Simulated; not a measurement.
## The substitutional impurity vanadium_Ca in CaC2 (C2/m) at charge −1

Wanted: the geometry of vanadium_Ca at charge −1 in CaC2 (C2/m), and the states that it brings. We take a cell of 144 host atoms with 1 Ca taken out and 1 V put in.

Main program and level: unnamed code; plane-wave PAW DFT, PBEsol; relaxation and single points of a defect supercell at fixed charge in a uniform background.

## Step 1: Set-up

The cell holds 144 atoms: 47 Ca, 96 C and 1 V. Cell: a = 15.111 Å, b = 12.025 Å, c = 14.690 Å, α = 104.8°, β = 90.0°, γ = 118.1°. It derives from CaC2 (space group C2/m). Nearest the centre at fractional (0.550, 0.467, 0.623): V91 at 0.00 Å, C96 at 2.54 Å, C57 at 2.58 Å, C93 at 2.58 Å, C48 at 2.68 Å, C84 at 2.68 Å, C94 at 2.71 Å, C45 at 2.73 Å. The cell carries charge −1.

Screening for the image-charge correction: ε∞ = principal values (3.70, 4.21, 4.34), ε0 = principal values (8.41, 9.15, 10.14), from a response run on this crystal (DFPT, PBEsol) at that run's own cell.

The cell's shortest repeat is 12.0 Å.

The run is spin-polarised, with the moment locked to 2 μB.

## Step 2: Relaxation, PBEsol

Each atom starts 0.08 Å or so off its site in a random direction. Forces are taken at the zone centre alone. The cell holds 1 electron more than the neutral one, with a uniform background that keeps it neutral on the whole. The moment is locked at 2 μB to get this spin state; other moments, where tried, are runs of their own.

qm1_M2.relax_smeared/input.yaml

```yaml
crystal:
  lattice:
    - [0.0, -15.11062313, 0.0]
    - [-10.60621264, 5.66648367, -0.0045934]
    - [4.26982493, 0.0, -14.05625612]
  atoms:
    - { symbol: Ca, position: [0.05017811, 0.1338083, 0.12330897] }
    - { symbol: Ca, position: [0.19982189, 0.19952503, 0.37669103] }
[... 6 atom lines left out ...]
    - { symbol: C, position: [0.22993625, 0.27982999, 0.71730811] }
[... 28 atom lines left out ...]
    - { symbol: Ca, position: [0.44982189, 0.19952503, 0.37669103] }
    - { symbol: C, position: [0.47993625, 0.27982999, 0.21730811] }
[... 1 atom line left out ...]
    - { symbol: C, position: [0.38728124, 0.03274999, 0.47050864] }
[... 1 atom line left out ...]
    - { symbol: Ca, position: [0.30017811, 0.1338083, 0.62330897] }
    - { symbol: Ca, position: [0.44982189, 0.19952503, 0.87669103] }
    - { symbol: C, position: [0.47993625, 0.27982999, 0.71730811] }
[... 2 atom lines left out ...]
    - { symbol: C, position: [0.36271876, 0.30058335, 0.52949136] }
[... 1 atom line left out ...]
    - { symbol: Ca, position: [0.44982189, 0.53285837, 0.37669103] }
[... 2 atom lines left out ...]
    - { symbol: C, position: [0.38728124, 0.36608332, 0.47050864] }
[... 1 atom line left out ...]
    - { symbol: Ca, position: [0.30017811, 0.46714163, 0.62330897] }
    - { symbol: Ca, position: [0.44982189, 0.53285837, 0.87669103] }
    - { symbol: C, position: [0.47993625, 0.61316332, 0.71730811] }
    - { symbol: C, position: [0.27006375, 0.38683668, 0.78269189] }
    - { symbol: C, position: [0.38728124, 0.36608332, 0.97050864] }
    - { symbol: C, position: [0.36271876, 0.63391668, 0.52949136] }
[... 4 atom lines left out ...]
    - { symbol: C, position: [0.38728124, 0.69941665, 0.47050864] }
[... 6 atom lines left out ...]
    - { symbol: C, position: [0.36271876, 0.96725001, 0.52949136] }
[... 1 atom line left out ...]
    - { symbol: Ca, position: [0.69982189, 0.19952503, 0.37669103] }
[... 4 atom lines left out ...]
    - { symbol: Ca, position: [0.55017811, 0.1338083, 0.62330897] }
[... 1 atom line left out ...]
    - { symbol: C, position: [0.72993625, 0.27982999, 0.71730811] }
[... 2 atom lines left out ...]
    - { symbol: C, position: [0.61271876, 0.30058335, 0.52949136] }
[... 1 atom line left out ...]
    - { symbol: Ca, position: [0.69982189, 0.53285837, 0.37669103] }
[... 1 atom line left out ...]
    - { symbol: C, position: [0.52006375, 0.38683668, 0.28269189] }
    - { symbol: C, position: [0.63728124, 0.36608332, 0.47050864] }
    - { symbol: C, position: [0.61271876, 0.63391668, 0.02949136] }
    - { symbol: V, position: [0.55017811, 0.46714163, 0.62330897], spin: 2.0 }
    - { symbol: Ca, position: [0.69982189, 0.53285837, 0.87669103] }
    - { symbol: C, position: [0.72993625, 0.61316332, 0.71730811] }
    - { symbol: C, position: [0.52006375, 0.38683668, 0.78269189] }
    - { symbol: C, position: [0.63728124, 0.36608332, 0.97050864] }
    - { symbol: C, position: [0.61271876, 0.63391668, 0.52949136] }
[... 4 atom lines left out ...]
    - { symbol: C, position: [0.63728124, 0.69941665, 0.47050864] }
[... 1 atom line left out ...]
    - { symbol: Ca, position: [0.55017811, 0.80047497, 0.62330897] }
    - { symbol: Ca, position: [0.69982189, 0.8661917, 0.87669103] }
    - { symbol: C, position: [0.72993625, 0.94649665, 0.71730811] }
    - { symbol: C, position: [0.52006375, 0.72017001, 0.78269189] }
    - { symbol: C, position: [0.63728124, 0.69941665, 0.97050864] }
[... 19 atom lines left out ...]
    - { symbol: Ca, position: [0.80017811, 0.46714163, 0.62330897] }
[... 2 atom lines left out ...]
    - { symbol: C, position: [0.77006375, 0.38683668, 0.78269189] }
[... 1 atom line left out ...]
    - { symbol: C, position: [0.86271876, 0.63391668, 0.52949136] }
[... 4 atom lines left out ...]
    - { symbol: C, position: [0.88728124, 0.69941665, 0.47050864] }
[... 1 atom line left out ...]
    - { symbol: Ca, position: [0.80017811, 0.80047497, 0.62330897] }
[... 2 atom lines left out ...]
    - { symbol: C, position: [0.77006375, 0.72017001, 0.78269189] }
[... 1 atom line left out ...]
    - { symbol: C, position: [0.86271876, 0.96725001, 0.52949136] }
  host:
    repeats: [4, 3, 2]
    atoms:
      - { symbol: Ca, position: [0.20071245, 0.4014249, 0.24661794] }
      - { symbol: Ca, position: [0.79928755, 0.5985751, 0.75338206] }
      - { symbol: C, position: [0.91974498, 0.83948996, 0.43461623] }
      - { symbol: C, position: [0.08025502, 0.16051004, 0.56538377] }
      - { symbol: C, position: [0.54912498, 0.09824996, 0.94101729] }
      - { symbol: C, position: [0.45087502, 0.90175004, 0.05898271] }
total_charge: -1
basis:
  ecutwfc: 420
  xc_grid: 2
hamiltonian:
  xc: pbesol
kpoints:
  mp_grid: { grid: [1, 1, 1] }
magnetization:
  spin_polarized: true
  initial_magnetization: 2
  spin_locking: { lock_magnetization: hard }
scf:
  occupations: { method: fermi_dirac, width: 0.01 }
  max_iter: 80
output:
  forces: true
  charged_corrections:
    epsilon: [[4.32, 0.0, -0.05], [0.0, 3.7, 0.0], [-0.05, 0.0, 4.23]]
    static_epsilon: [[8.89, 0.0, 0.78], [0.0, 9.15, 0.0], [0.78, 0.0, 9.66]]
    defect_position: [0.550178, 0.467142, 0.623309]
relax:
  f_tol: 0.01
  max_steps: 80
  random_displacement: { amplitude: 0.08, seed: 8 }
checkpoint:
  write: "../qm1_M2.relax_smeared.run"
  compress: false
  write_wavefunctions: true
  write_every: 100000
```

The run is started by

```bash
$ dft run input.yaml --threads 4 --pin off --max-ram 15073MiB --backend cpu --events-out ev --progress --plain --runs-dir out
```

Numbers of over 12 decimals in the logs are rounded to 6 here.

The log of the run:

```text
[... repeated set-up lines and file paths are left out, and long positions are rounded to six places ...]
Engine: dft, aarch64-unknown-linux-gnu
Pseudopotentials: kind: paw
Pseudopotential: Ca, paw, valence charge 10, recommended cutoff 420 eV (normal), Ca.paw
Pseudopotential: C, paw, valence charge 4, recommended cutoff 420 eV (normal), C.paw
Pseudopotential: V, paw, valence charge 13, recommended cutoff 420 eV (normal), V.paw
Functional definition: PBEsol
  exchange = pbesol_x
  correlation = pbesol_c
Crystal: 144 atoms, lattice volume = 2253.043 Å³
Basis set: ecut = 420 eV, 44029 PW (Γ), exchange–correlation on 216×162×200 points (8 copies of the dense FFT grid, shifted against one another)
Bands: 579, of which v1, the nominal top of the filled ones, is band 434 counted from 1 (433 counted from 0)
Symmetry: 1 space group operations
k-points: 1
Non-local potential: Ca, projectors of the file, l = 0: 3, l = 1: 2, l = 2: 2
Non-local potential: C, projectors of the file, l = 0: 2, l = 1: 2, l = 2: 1
Non-local potential: V, projectors of the file, l = 0: 3, l = 1: 2, l = 2: 3, l = 3: 1
PAW form: soft (Blöchl's): semilocal exchange-correlation on the pseudo side does not see the compensation charge
PAW frozen core: Ca, regenerated for the run's functional, and the local potential with it (the file was generated under x = pbe(κ = 0.804, μ = 0.219515), c = pbe(β = 0.066725))
PAW frozen core: C, regenerated for the run's functional, and the local potential with it (the file was generated under x = pbe(κ = 0.804, μ = 0.219515), c = pbe(β = 0.066725))
PAW frozen core: V, regenerated for the run's functional, and the local potential with it (the file was generated under x = pbe(κ = 0.804, μ = 0.219515), c = pbe(β = 0.066725))
PAW one-centre angular grid: Ca, 110 points (default); XC on 64 Gauss nodes
PAW one-centre angular grid: C, 110 points (default); XC on 64 Gauss nodes
PAW one-centre angular grid: V, 590 points (default); XC on 64 Gauss nodes
Initial density: superposition of atomic densities (chi_scale 0.1, normalization cell, long waves kept (reshape's long-wave potential 0.17 eV rms))
Starting moments: Σ|m| = 2 μB on 1 of 144 sites
Initial wavefunctions: pseudopotential atomic-orbital guess
Functional: x = pbesol(κ = 0.804, μ = 0.123457), c = pbesol(β = 0.046)
SCF iter   1: F=—  HF=-110889.781997 eV  |F-HF|=—  |Δ(HF+E_count)|=         —  Δρ=4.97e-2 (↑4.97e-2 ↓4.02e-2)  dr2=2.18e2  dr2_m=3.30e0  M=2.000 μB ∫|m|=2.103 μB  β_m=0.30  ethr=3.10e-3  ⟨swp⟩=5.0  Hψ=4276  notcnv=0  defer=219
preconditioner: auto → Resta (q_TF=auto, 2.327 Å⁻¹)  ε∞=4.5  [insulator: Δε(μ)=0.065 eV  Ē_g=9.173 eV  σ=0.010 eV  W_gap=0.93  n_scr=482 (ndim 8)  ℏωp=17.2 eV  f_vac=0.000  D(μ)=7.35/eV (n_scr^D=16)  ε∞_Penn≈4.5]
spin=Collinear: Resta preconditioning applied to the charge; magnetization (m = ρ↑ − ρ↓) channel mixes plain (no charge-response kernel on spin).
SCF iter   2: F=—  HF=-110869.364704 eV  |F-HF|=—  |Δ(HF+E_count)|=    2.04e1  Δρ=5.27e-2 (↑4.59e-2 ↓5.27e-2)  dr2=3.21e2  dr2_m=5.05e-1  M=2.000 μB ∫|m|=2.522 μB  β_m=0.28  ethr=3.10e-3  ⟨swp⟩=3.5  Hψ=2345  notcnv=0  defer=270
SCF iter   3: F=—  HF=-110864.083711 eV  |F-HF|=—  |Δ(HF+E_count)|=    5.28e0  Δρ=3.63e-2 (↑3.63e-2 ↓2.55e-2)  dr2=1.32e2  dr2_m=1.49e0  M=2.000 μB ∫|m|=2.058 μB  β_m=0.26  ethr=3.10e-3  ⟨swp⟩=3.0  Hψ=2230  notcnv=0  defer=268
SCF iter   4: F=—  HF=-110851.370811 eV  |F-HF|=—  |Δ(HF+E_count)|=    1.27e1  Δρ=2.73e-2 (↑2.73e-2 ↓1.86e-2)  dr2=9.13e1  dr2_m=5.67e-1  M=2.000 μB ∫|m|=2.058 μB  β_m=0.54  ethr=3.10e-3  ⟨swp⟩=2.0  Hψ=1838  notcnv=0  defer=268
SCF iter   5: F=—  HF=-110842.016760 eV  |F-HF|=—  |Δ(HF+E_count)|=    9.35e0  Δρ=1.35e-2 (↑1.35e-2 ↓6.34e-3)  dr2=9.60e0  dr2_m=1.45e0  M=2.000 μB ∫|m|=2.236 μB  β_m=0.54  ethr=3.10e-3  ⟨swp⟩=3.0  Hψ=2254  notcnv=0  defer=265
SCF iter   6: F=—  HF=-110842.650128 eV  |F-HF|=—  |Δ(HF+E_count)|=   6.33e-1  Δρ=1.58e-2 (↑1.58e-2 ↓4.25e-3)  dr2=1.67e1  dr2_m=1.17e0  M=2.000 μB ∫|m|=2.320 μB  β_m=0.77  ethr=1.11e-3  ⟨swp⟩=2.0  Hψ=2168  notcnv=0  defer=269
SCF iter   7: F=—  HF=-110842.441928 eV  |F-HF|=—  |Δ(HF+E_count)|=   2.08e-1  Δρ=7.34e-3 (↑3.43e-3 ↓7.34e-3)  dr2=1.53e0  dr2_m=3.15e-1  M=2.000 μB ∫|m|=3.304 μB  β_m=0.64  ethr=1.11e-3  ⟨swp⟩=3.5  Hψ=2671  notcnv=0  defer=273
SCF iter   8: F=—  HF=-110842.350507 eV  |F-HF|=—  |Δ(HF+E_count)|=   9.14e-2  Δρ=4.80e-3 (↑2.05e-3 ↓4.80e-3)  dr2=3.41e-1  dr2_m=1.83e-1  M=2.000 μB ∫|m|=3.740 μB  β_m=0.82  ethr=1.76e-4  ⟨swp⟩=2.0  Hψ=2216  notcnv=0  defer=274
SCF iter   9: F=—  HF=-110842.539931 eV  |F-HF|=—  |Δ(HF+E_count)|=   1.89e-1  Δρ=1.93e-3 (↑1.93e-3 ↓1.57e-3)  dr2=4.02e-1  dr2_m=7.66e-3  M=2.000 μB ∫|m|=4.028 μB  β_m=0.74  ethr=3.93e-5  ⟨swp⟩=5.0  Hψ=1801  notcnv=0  defer=274
SCF iter  10: F=—  HF=-110842.492114 eV  |F-HF|=—  |Δ(HF+E_count)|=   4.78e-2  Δρ=1.20e-3 (↑4.74e-4 ↓1.20e-3)  dr2=6.84e-2  dr2_m=5.97e-3  M=2.000 μB ∫|m|=4.100 μB  β_m=0.63  ethr=3.93e-5  ⟨swp⟩=2.0  Hψ=2168  notcnv=0  defer=274
SCF iter  11: F=—  HF=-110842.491970 eV  |F-HF|=—  |Δ(HF+E_count)|=   1.44e-4  Δρ=4.96e-4 (↑1.48e-4 ↓4.96e-4)  dr2=1.71e-2  dr2_m=8.46e-4  M=2.000 μB ∫|m|=4.161 μB  β_m=0.72  ethr=7.88e-6  ⟨swp⟩=3.5  Hψ=1782  notcnv=0  defer=274
SCF iter  12: F=—  HF=-110842.491723 eV  |F-HF|=—  |Δ(HF+E_count)|=   2.47e-4  Δρ=1.31e-4 (↑1.31e-4 ↓1.25e-4)  dr2=3.12e-3  dr2_m=1.09e-4  M=2.000 μB ∫|m|=4.205 μB  β_m=0.86  ethr=1.96e-6  ⟨swp⟩=2.5  Hψ=1776  notcnv=0  defer=274
SCF iter  13: F=—  HF=-110842.491597 eV  |F-HF|=—  |Δ(HF+E_count)|=   1.26e-4  Δρ=1.03e-4 (↑1.03e-4 ↓9.71e-5)  dr2=1.41e-3  dr2_m=7.73e-6  M=2.000 μB ∫|m|=4.223 μB  β_m=0.75  ethr=3.59e-7  ⟨swp⟩=3.0  Hψ=1780  notcnv=0  defer=274
SCF iter  14: F=—  HF=-110842.491454 eV  |F-HF|=—  |Δ(HF+E_count)|=   1.43e-4  Δρ=5.17e-5 (↑3.18e-5 ↓5.17e-5)  dr2=2.99e-4  dr2_m=6.21e-6  M=2.000 μB ∫|m|=4.211 μB  β_m=0.66  ethr=1.62e-7  ⟨swp⟩=2.0  Hψ=2126  notcnv=0  defer=274
SCF iter  15: F=—  HF=-110842.491434 eV  |F-HF|=—  |Δ(HF+E_count)|=   2.01e-5  Δρ=1.31e-5 (↑1.27e-5 ↓1.31e-5)  dr2=1.09e-5  dr2_m=1.92e-6  M=2.000 μB ∫|m|=4.216 μB  β_m=0.64  ethr=3.45e-8  ⟨swp⟩=2.0  Hψ=1704  notcnv=0  defer=274
SCF iter  16: F=-110842.491434 eV  HF=-110842.491435 eV  |F-HF|=5.74e-7  |Δ(HF+E_count)|=   3.56e-7  Δρ=6.05e-6 (↑6.05e-6 ↓3.35e-6)  dr2=1.74e-6  dr2_m=2.15e-7  M=2.000 μB ∫|m|=4.217 μB  ethr=2.88e-10  ⟨swp⟩=2.0  Hψ=3213  notcnv=0
SCF 1 converged in 16 iterations: F = -110842.491434 eV  dr2 = 1.74e-6
  greatest PAW one-centre occupation: 0.999 electrons in one spin orbital (limit 2), on the V atom at site 90 (counted from 0), in its partial waves of l = 0
[...]
relax step   6: F+E_penalty+E_count = -110854.51938983 eV  Δ(F+E_penalty+E_count) = -3.113e-2 eV  max|allowed force component| = 1.133e-1 eV/Å  Δτ_max = 0.0321 Å  (6 SCF iters, dr2 threshold 6.75e-5 eV, accepted)
relax step   7: F+E_penalty+E_count = -110854.52594432 eV  Δ(F+E_penalty+E_count) = -6.554e-3 eV  max|allowed force component| = 5.706e-2 eV/Å  Δτ_max = 0.0109 Å  (8 SCF iters, dr2 threshold 8.03e-7 eV, accepted)
relax step   8: F+E_penalty+E_count = -110854.52562779 eV  Δ(F+E_penalty+E_count) = +3.165e-4 eV  max|allowed force component| = 1.171e-1 eV/Å  Δτ_max = 0.0472 Å  (9 SCF iters, dr2 threshold 2.04e-7 eV, rejected (line search))
relax step   9: F+E_penalty+E_count = -110854.52954709 eV  Δ(F+E_penalty+E_count) = -3.603e-3 eV  max|allowed force component| = 2.046e-2 eV/Å  Δτ_max = 0.0229 Å  (9 SCF iters, accepted)
SCF iter   1: F=—  HF=-110854.530050 eV  |F-HF|=—  |Δ(HF+E_count)|=         —  Δρ=1.64e-4 (↑1.64e-4 ↓1.62e-4)  dr2=1.18e-3  dr2_m=1.95e-5  M=2.000 μB ∫|m|=3.561 μB  β_m=0.30  ethr=1.83e-6  ⟨swp⟩=5.0  Hψ=2461  notcnv=0  defer=274
SCF iter   2: F=—  HF=-110854.529872 eV  |F-HF|=—  |Δ(HF+E_count)|=   1.78e-4  Δρ=1.13e-4 (↑1.13e-4 ↓1.09e-4)  dr2=4.98e-4  dr2_m=1.13e-5  M=2.000 μB ∫|m|=3.561 μB  β_m=0.57  ethr=1.36e-7  ⟨swp⟩=2.0  Hψ=1482  notcnv=0  defer=274
SCF iter   3: F=—  HF=-110854.529830 eV  |F-HF|=—  |Δ(HF+E_count)|=   4.20e-5  Δρ=8.63e-5 (↑8.63e-5 ↓3.64e-5)  dr2=5.72e-4  dr2_m=1.80e-5  M=2.000 μB ∫|m|=3.564 μB  β_m=0.44  ethr=5.73e-8  ⟨swp⟩=2.0  Hψ=1752  notcnv=0  defer=274
SCF iter   4: F=—  HF=-110854.529800 eV  |F-HF|=—  |Δ(HF+E_count)|=   3.05e-5  Δρ=4.87e-5 (↑4.87e-5 ↓1.75e-5)  dr2=1.46e-4  dr2_m=7.05e-6  M=2.000 μB ∫|m|=3.560 μB  β_m=0.34  ethr=5.73e-8  ⟨swp⟩=2.0  Hψ=1754  notcnv=0  defer=274
SCF iter   5: F=—  HF=-110854.529766 eV  |F-HF|=—  |Δ(HF+E_count)|=   3.38e-5  Δρ=1.28e-5 (↑1.28e-5 ↓8.41e-6)  dr2=8.22e-6  dr2_m=4.19e-7  M=2.000 μB ∫|m|=3.561 μB  β_m=0.62  ethr=1.69e-8  ⟨swp⟩=2.0  Hψ=1656  notcnv=0  defer=274
SCF iter   6: F=—  HF=-110854.529804 eV  |F-HF|=—  |Δ(HF+E_count)|=   3.86e-5  Δρ=3.00e-6 (↑3.00e-6 ↓1.77e-6)  dr2=6.15e-7  dr2_m=2.78e-8  M=2.000 μB ∫|m|=3.561 μB  β_m=0.61  ethr=9.47e-10  ⟨swp⟩=2.0  Hψ=1656  notcnv=0  defer=274
SCF iter   7: F=-110854.529804 eV  HF=-110854.529804 eV  |F-HF|=3.50e-8  |Δ(HF+E_count)|=   9.20e-9  Δρ=9.01e-7 (↑9.01e-7 ↓8.62e-7)  dr2=7.01e-8  dr2_m=1.21e-9  M=2.000 μB ∫|m|=3.561 μB  ethr=1.15e-11  ⟨swp⟩=2.0  Hψ=3690  notcnv=0
SCF 10 converged in 7 iterations: F = -110854.529804 eV  dr2 = 7.01e-8
relax step  10: F+E_penalty+E_count = -110854.52980438 eV  Δ(F+E_penalty+E_count) = -2.573e-4 eV  max|allowed force component| = 8.107e-3 eV/Å  Δτ_max = 0.0049 Å  (7 SCF iters, accepted)
NSCF: frozen V_eff on 1 k-points
the band table was solved once a step of the walk had ended and its energy, with any forces and stress, was formed, with the checks that follow a solve (4646 applications of the Hamiltonian). They found nothing against the state; [...]
SCF converged after 7 iterations
Stability checked in part: among states of this total moment the steps that led to this state did not find it unstable. No probe was made; neither looks for a lower state of another moment (fixed_total_moment; see scf.lower_state_search)
Magnetization: 2.0000 μB (435.0000 up, 433.0000 down)
Absolute magnetization: 3.5728 μB (∫|ρ↑−ρ↓|, with the PAW one-centre terms)
Spin contamination: 0.5000 ħ² per cell (⟨S²⟩ above its minimum at these occupations)
Per-site moments (μB) at R_I (Å): [(-0.0020919, 1.046620), (-0.0016033, 1.043164), (0.000225376, 0.518426), [... 141 left out ...]
Free energy (F): -110854.529804 eV
Harris-Foulkes:  -110854.529804 eV  (|F-HF|=3.50e-8)
Internal energy: -110854.529804 eV  (E = F + TS)
E sigma→0 (E₀):  -110854.529804 eV
Fermi energy:    6.561665 (↑ 6.431830, ↓ 6.706098) eV
--- Per-component energies (eV) ---
  E_band       = -7255.413183
  E_kinetic    = 21688.087157
  E_local      = -46906.208425  (includes V_loc(G=0)·N_el)
  E_nonlocal   = 5690.645372
  E_hartree    = 14936.872804
  E_xc         = -11013.910880
  E_vxc        = -13755.611565  (∫ρ·V_xc dr)
  E_paw        = -49532.337857  (= ΣΔE_a)
  E_vpaw       = -3846.077679  (= ΣTr[D̂ρ^β])
  E_aug_tail   = 0.000651  (compensation charges beyond the density's cutoff)
  E_ewald      = -45725.437288
  E_core_change = 7.758661  (= ΣΔE_core)
  E_smearing   = -0.000000  (= −TS)
  E_closure    = -0.000000  (closes the sum)
  E_deformation_potential = -14.416392  (in the stress; not in F)
  Σ components = -110854.529804   (vs F -110854.529804, Δ=0.00e0)
--- Forces (eV/Å), atoms counted from 1 ---
  atom   1  Ca    -0.00013153    -0.00059059    -0.00064560
  atom   2  Ca    -0.00025530     0.00330641     0.00253760
  [... 42 atoms left out ...]
  atom  45  C     -0.00383980    -0.00370459    -0.00530974
  [... 2 atoms left out ...]
  atom  48  C     -0.00275151     0.00106501     0.00557098
  [... 4 atoms left out ...]
  atom  53  C      0.00618458     0.00157461    -0.00286663
  [... 3 atoms left out ...]
  atom  57  C     -0.00224561    -0.00294619    -0.00172689
  [... 26 atoms left out ...]
  atom  84  C     -0.00074408    -0.00247191     0.00365738
  [... 4 atoms left out ...]
  atom  89  C      0.00264293    -0.00199632    -0.00100715
  [... 1 atom left out ...]
  atom  91  V      0.00158529     0.00278026    -0.00059387
  [... 1 atom left out ...]
  atom  93  C      0.00170888     0.00190513    -0.00343335
  atom  94  C      0.00350764     0.00258085     0.00476766
  [... 1 atom left out ...]
  atom  96  C      0.00008440     0.00022847     0.00217306
  [... 48 atoms left out ...]
  max |Σ_I F_I| component: 5.33e-5 eV/Å
--- Charged-cell corrections in eV (Makov–Payne, q = -1.000 e, ε = [[8.890, 0.000, 0.780], [0.000, 9.150, 0.000], [0.780, 0.000, 9.660]]) ---
  F (periodic)     = -110854.529804  (uncorrected; the corrections below are reported, never added to it)
  E_corr1          = +0.169697  (monopole, q²α_M/2ε̄L, of the cell on which ε is isotropic)
  F Makov-Payne    = -110854.360108  (F + E_corr1; no measured alignment; for a localised charge, not one spread in a band: unchecked)
  no potential alignment in this run, which stands beside a crystal: run the host's input off dft write-host-input, and read the two finished runs by dft place-levels (neither reads a slab, a wire or a sheet, whose cell leaves a vacuum)
--- Band table (eV) ---
  k-point 0 ↑: bands = ["-58.1344", "-33.9965", "-33.7604", "-33.7475", [... 571 left out ...] "11.3456", "11.3682", "11.3904", "11.3964"]
  k-point 0 ↓: bands = ["-56.3498", "-33.9927", "-33.7596", "-33.7493", [... 571 left out ...] "11.3470", "11.3713", "11.3896", "11.3965"]
--- Relaxed structure (10 steps of the walk, 9 accepted, 0 SCFs on fresh bases) ---
  F+E_penalty+E_count = -110854.52980438 eV   max|allowed force component| = 8.107e-3 eV/Å
  atoms:
    - { symbol: Ca, position: [0.049432, 0.131746, 0.121586] }
    - { symbol: Ca, position: [0.203754, 0.206864, 0.380188] }
    [... 42 atoms left out ...]
    - { symbol: C, position: [0.486717, 0.288849, 0.712215] }
    [... 2 atoms left out ...]
    - { symbol: C, position: [0.382044, 0.320584, 0.542244] }
    [... 4 atoms left out ...]
    - { symbol: C, position: [0.396050, 0.377457, 0.477947] }
    [... 3 atoms left out ...]
    - { symbol: C, position: [0.513503, 0.605368, 0.706950] }
    [... 26 atoms left out ...]
    - { symbol: C, position: [0.611319, 0.316932, 0.540831] }
    [... 4 atoms left out ...]
    - { symbol: C, position: [0.633952, 0.379198, 0.479232] }
    [... 1 atom left out ...]
    - { symbol: V, position: [0.555694, 0.480713, 0.617600] }
    [... 1 atom left out ...]
    - { symbol: C, position: [0.691372, 0.605187, 0.706777] }
    - { symbol: C, position: [0.521058, 0.397691, 0.775901] }
    [... 1 atom left out ...]
    - { symbol: C, position: [0.601703, 0.605076, 0.533217] }
    [... 48 atoms left out ...]
```

The job ended after 14 min (4 threads of Arm Neoverse V1, shared host; peak memory 6.8 GiB).

[end of part 1 of 2]

[Logs are printed without paths, hosts, clocks, repeated set-up lines and the standing remarks that a program may print on its own settings, such as how far it seeks lower states.]

[Hosts, paths, dates, database ids (printed as entryN), source tags and the programs' standing remarks are cut or masked in the printed files.]

[A defect's name tells the site on which it was built; relaxed atoms can leave that site.]

[For some hosts the program warned that the k-mesh of the response run may be too coarse for force constants and the static dielectric constant; such warnings are not shown here.]
